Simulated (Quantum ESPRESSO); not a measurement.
# Luttinger parameters of rock-salt MgS and the hole masses along [110]

A list of hole masses along a few directions is not enough to treat a hole in rock-salt MgS that is scattered, bound to an acceptor or confined in a layer, because such a hole samples all directions at once. What is needed is the Hamiltonian of the valence-band top. Cubic symmetry leaves only three numbers in it, the Luttinger parameters γ₁, γ₂ and γ₃. We obtain them from the masses along [100] and [111], then ask what they predict along [110].

## The fourfold level near Γ

Spin-orbit coupling splits the p-like valence states at Γ into a fourfold level with j = 3/2 and a split-off pair lying deeper by Δ. Two approximations enter here. We keep only the fourfold level, which requires energies small against Δ, and we stop at second order in k. The rock-salt structure has an inversion centre, so no linear terms arise.

With energies counted downward from the band top (the hole picture), the most general cubic Hamiltonian is

H = (ħ²/2m₀) [(γ₁ + 5γ₂/2)k² − 2γ₂ Σ kᵢ²Jᵢ² − 4γ₃ Σ kᵢkⱼ{JᵢJⱼ}]

The Jᵢ are the 4×4 matrices of angular momentum 3/2, {JᵢJⱼ} = (JᵢJⱼ + JⱼJᵢ)/2, and the last sum takes each pair of axes once.

Apart from the term γ₁k², the bracket is a traceless matrix whose square is a multiple of the unit matrix. The four eigenvalues therefore form two Kramers pairs:

E = (ħ²/2m₀) [γ₁k² ∓ 2√(γ₂²k⁴ + 3(γ₃² − γ₂²)(k₁²k₂² + k₂²k₃² + k₃²k₁²))]

The upper sign belongs to the heavy holes. The sum of products is 0 along [100], k⁴/4 along [110] and k⁴/3 along [111]. With γ₂ and γ₃ positive, the inverse masses are

[100]: m₀/m = γ₁ ∓ 2γ₂

[111]: m₀/m = γ₁ ∓ 2γ₃

[110]: m₀/m = γ₁ ∓ √(γ₂² + 3γ₃²)

The masses fix only the sizes of γ₂ and γ₃. Positive signs are the usual choice for this kind of valence band, and the [110] masses do not depend on it.

## Parameters from four masses

| quantity | symbol | value | unit | origin |
| --- | --- | --- | --- | --- |
| heavy-hole mass along [100] | m_hh^100 | 0.928 | m₀ | computed [1] |
| light-hole mass along [100] | m_lh^100 | 0.319 | m₀ | computed [1] |
| heavy-hole mass along [111] | m_hh^111 | 2.34 | m₀ | computed [1] |
| light-hole mass along [111] | m_lh^111 | 0.265 | m₀ | computed [1] |
| split-off energy (context) | Δ | 0.0942 | eV | computed [1] |
| fundamental gap, indirect, from the Γ point to the X point (context) | E_g | 2.67 | eV | computed [1] |

[1] Computed: Quantum ESPRESSO 7.5, DFT PBEsol, spin-orbit coupling, plane waves, PseudoDojo fully relativistic norm-conserving pseudopotentials.

The heavy holes are 2.5 times as heavy along [111] as along [100], so γ₂ and γ₃ must differ markedly. Half the sum of the two inverse masses along [100] gives γ₁, and a quarter of their difference gives γ₂:

γ₁ = (1/0.319 + 1/0.928)/2 = 2.106

γ₂ = (1/0.319 − 1/0.928)/4 = 0.5143

The [111] masses give γ₃ in the same way:

γ₃ = (1/0.265 − 1/2.34)/4 = 0.8366

They also give γ₁ a second time, which checks the consistency of the four masses:

γ₁′ = (1/0.265 + 1/2.34)/2 = 2.100

The two values differ by 0.006, which is within the accuracy of the masses. We continue with the first.

## Prediction along [110]

The root is

R = √(0.5143² + 3 × 0.8366²) = 1.538

and the masses follow:

m_hh[110] = m₀/(2.106 − 1.538) = 1.76 m₀

m_lh[110] = m₀/(2.106 + 1.538) = 0.274 m₀

The heavy mass is the inverse of a small difference, 0.568, so small errors in the parameters are magnified in it. The light mass, the inverse of a sum, is much less sensitive.

## One mass for all directions

A common simplification replaces γ₂ and γ₃ by a single average. Of the five components of the quadratic coupling, two carry γ₂ and three carry γ₃, so the average is (2γ₂ + 3γ₃)/5. Twice this average, divided by γ₁, is the spherical coupling μ:

μ = (6γ₃ + 4γ₂)/(5γ₁) = (6 × 0.8366 + 4 × 0.5143)/(5 × 2.106) = 0.672

The warping that the average discards is measured by

δ = (γ₃ − γ₂)/γ₁ = (0.8366 − 0.5143)/2.106 = 0.153

The heavy-hole mass is then the same in every direction:

m̄_hh = m₀/[γ₁(1 − μ)] = m₀/[2.106 × (1 − 0.672)] = 1.45 m₀

## In the plane of a thin layer

In a layer normal to [001], confinement separates the states with J₃ = ±3/2 from those with J₃ = ±1/2. For the former the mean of J₁² is 3/4, so the diagonal part of H for motion along [100] in the plane is γ₁ + 5γ₂/2 − 3γ₂/2 = γ₁ + γ₂. This gives

m_hh(in plane) = m₀/(2.106 + 0.5143) = 0.382 m₀

The subband that is heavy across the layer is thus light within it. The true in-plane mass is larger, because the γ₃ term couples this lowest subband to light-hole subbands at higher hole energy and pushes it down. A thinner layer does not remove the effect. The coupling grows as k₁k₃ and the subband spacing as k₃², so the second-order shift goes as k₁² whatever the thickness.

## Against the computed bands along [110]

The reference masses are curvatures of the PBEsol bands along [110], which were not used to find the parameters.

| quantity | model | reference value | unit | model less reference |
| --- | --- | --- | --- | --- |
| heavy-hole mass along [110] | 1.76 | 1.81 (a) | m₀ | −0.050 (−2.8 %) |
| light-hole mass along [110] | 0.274 | 0.275 (a) | m₀ | −0.0010 (−0.4 %) |
| heavy-hole mass along [110], spherical approximation | 1.45 | 1.81 (a) | m₀ | −0.360 (−19.9 %) |

(a) Full calculation, as in [1].

Both predictions of the full cubic formula agree with the reference: the light mass to within rounding, the heavy mass to within the few per cent that numerical curvatures leave in so flat a band. The parameters γ₁ = 2.11, γ₂ = 0.514 and γ₃ = 0.837 therefore describe the top of this computed valence band in all three directions.

Since the Hamiltonian is the most general one allowed at this order, the agreement checks the numerical masses: those along the three directions belong to one and the same quadratic limit at Γ. It does not test the functional. Functionals of this kind usually make gaps and light masses too small, and a light mass that is too small makes all three parameters too large. For a real crystal they are more likely upper than central estimates.

The spherical mass is about 20 % too small, and the formulas show why. Along [110] the squares of γ₂ and γ₃ enter in the ratio 1:3, so the larger γ₃ dominates, whereas the spherical average weights γ₂ and γ₃ themselves in the ratio 2:3. In MgS the spherical mass is a rough mean over directions, not a substitute for the mass along any one of them.

## Range of validity

**Temperature.** Hole energies must stay small against Δ = 0.0942 eV. At 100 K the thermal energy is roughly a tenth of Δ, and the formula is safe. At room temperature the mean kinetic energy is about 0.04 eV, and the light-hole band already bends towards heavier masses through its coupling to the split-off band. A six-band Hamiltonian that includes this band then takes over.

**Doping and size.** The same limit applies to the Fermi energy of a doped crystal, the binding energy of an acceptor and the confinement energy in a layer. A layer must also be many unit cells thick. For thinner ones, an atomistic calculation replaces the expansion in k.

**Coupling to the lattice.** These are masses of holes in a rigid lattice. MgS is a polar crystal, and the lattice distortion that accompanies a moving hole makes it heavier. If the coupling is strong enough to trap the hole, hopping between sites replaces band motion, and the Luttinger parameters no longer describe its transport.

Measured cost of this study's runs, whether or not they are used above (Quantum ESPRESSO's pw.x, PBEsol, spin-orbit, MgS, 2 atoms, cutoff 84 Ry), all on 4 MPI ranks of Arm Neoverse V1, shared host:

| run | k-mesh | wall time |
| --- | --- | --- |
| SCF | 8×8×8 | 24 s |
| bands at fixed density | – | 1.8 min |

Each time is that of one step. Some steps read the files of earlier runs, which need not all be listed here.

[Starting structures of one or more of these runs were taken from the Crystallography Open Database.]
